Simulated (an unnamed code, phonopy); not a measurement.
## MgO (Periclase): B_T against temperature, fitted and tested on a withheld row

The database entry behind the starting cell differs from later determinations by our own check (about 0.1 % long), so it need not match the best structure at ambient conditions.

System: MgO (Periclase), 1 Mg and 1 O in the cell, space group Fm-3m. Cell as run: a = 2.942, b = 2.942, c = 2.942 Å, angles 60.0, 60.0, 60.0°, 2 atoms. From the study “MgO (Periclase, Fm-3m): a volume series of phonon spectra”.

Method: DFT LDA, scalar-relativistic, plane waves, PAW; PAW set soft_1 (unnamed code). Settings shared by all rows: cutoff 420 eV.

Phonopy-qha, vinet fit of F(V) at each temperature; no electronic free energy.

Results; the value marked ? is withheld:

```
temperature (K)  B_T (GPa)
            100     167.07
            150     166.35
            200     165.34
            250     164.17
            300     162.93
            350     161.65
            400     160.34
            450     159.00
            500     157.64
            550     156.27
            600     154.87
            650     153.46
            700     152.03
            750     150.58
            800          ?
```

Q: Choose a law, fit it, and give the withheld B_T (temperature = 800 K).

**Law.** Once most modes are excited, both the growth of the volume and the vibrations' own part of the curvature go almost in proportion to T, so B_T is close to a straight line. Only rows from 300 K up are used. In symbols, B_T = c0 + c1 τ, τ = T/100 K, with B_T in GPa.

**Fit.** Least squares on 10 rows: the means are 5.25 for τ and 156.877 for the value; the sums about the means are Sxx = 20.625 and Sxy = -56.6625. So c1 = Sxy/Sxx = -2.7473 and c0 = 156.877 − c1 × 5.25 = 171.3.

```
temperature (K)    τ  computed      fit  computed − fit
            300    3    162.93  163.058          -0.128
            350  3.5    161.65  161.684          -0.034
            400    4    160.34  160.311           0.029
            450  4.5    159.00  158.937           0.063
            500    5    157.64  157.564           0.076
            550  5.5    156.27  156.190           0.080
            600    6    154.87  154.816           0.054
            650  6.5    153.46  153.443           0.017
            700    7    152.03  152.069          -0.039
            750  7.5    150.58  150.695          -0.115
```

The modulus falls by 2.75 GPa for each 100 K, 1.7 % of its value at 300 K.

**Prediction.** At temperature = 800 K, τ = 8, so the law predicts 149.322 GPa. The computed value is 149.12 GPa, 0.202 below the prediction (0.1 % of it). The row lies beyond the fitted rows, so this is an extrapolation. The miss is 2.8 times the rms residual of the fit, 0.073.

Measured cost of this study's runs, whether or not they are used above (unnamed code, LDA, MgO, 2 atoms, cutoff 420 eV), all on 8 threads of Arm Neoverse V2, shared host:

| run | k-mesh | q-mesh | runs | wall time |
| --- | --- | --- | --- | --- |
| SCF | 8×8×8 | – | 1 | 0.84 s |
| cell relaxation | 10×10×10 | – | 1 | 1.5 s |
| cell relaxation | 12×12×12 | – | 1 | 0.61 s |
| DFPT phonons | 12×12×12 | 4×4×4 | 6 | 31 to 36 s each |
| SCF | 12×12×12 | – | 5 | 0.29 to 0.4 s each |

[Logs are printed without paths, hosts, clocks, repeated set-up lines and the standing remarks that a program may print on its own settings, such as how far it seeks lower states.]

[Hosts, paths, dates, database ids (printed as entryN), source tags and the programs' standing remarks are cut or masked in the printed files.]

[A step with changed settings may run another functional than the one named; its input shows which.]

[Pressures of single members of a volume series are the stress at the run's cutoff; with an incomplete basis they can lie off −dE/dV of the same runs, and they are not shown converged.]
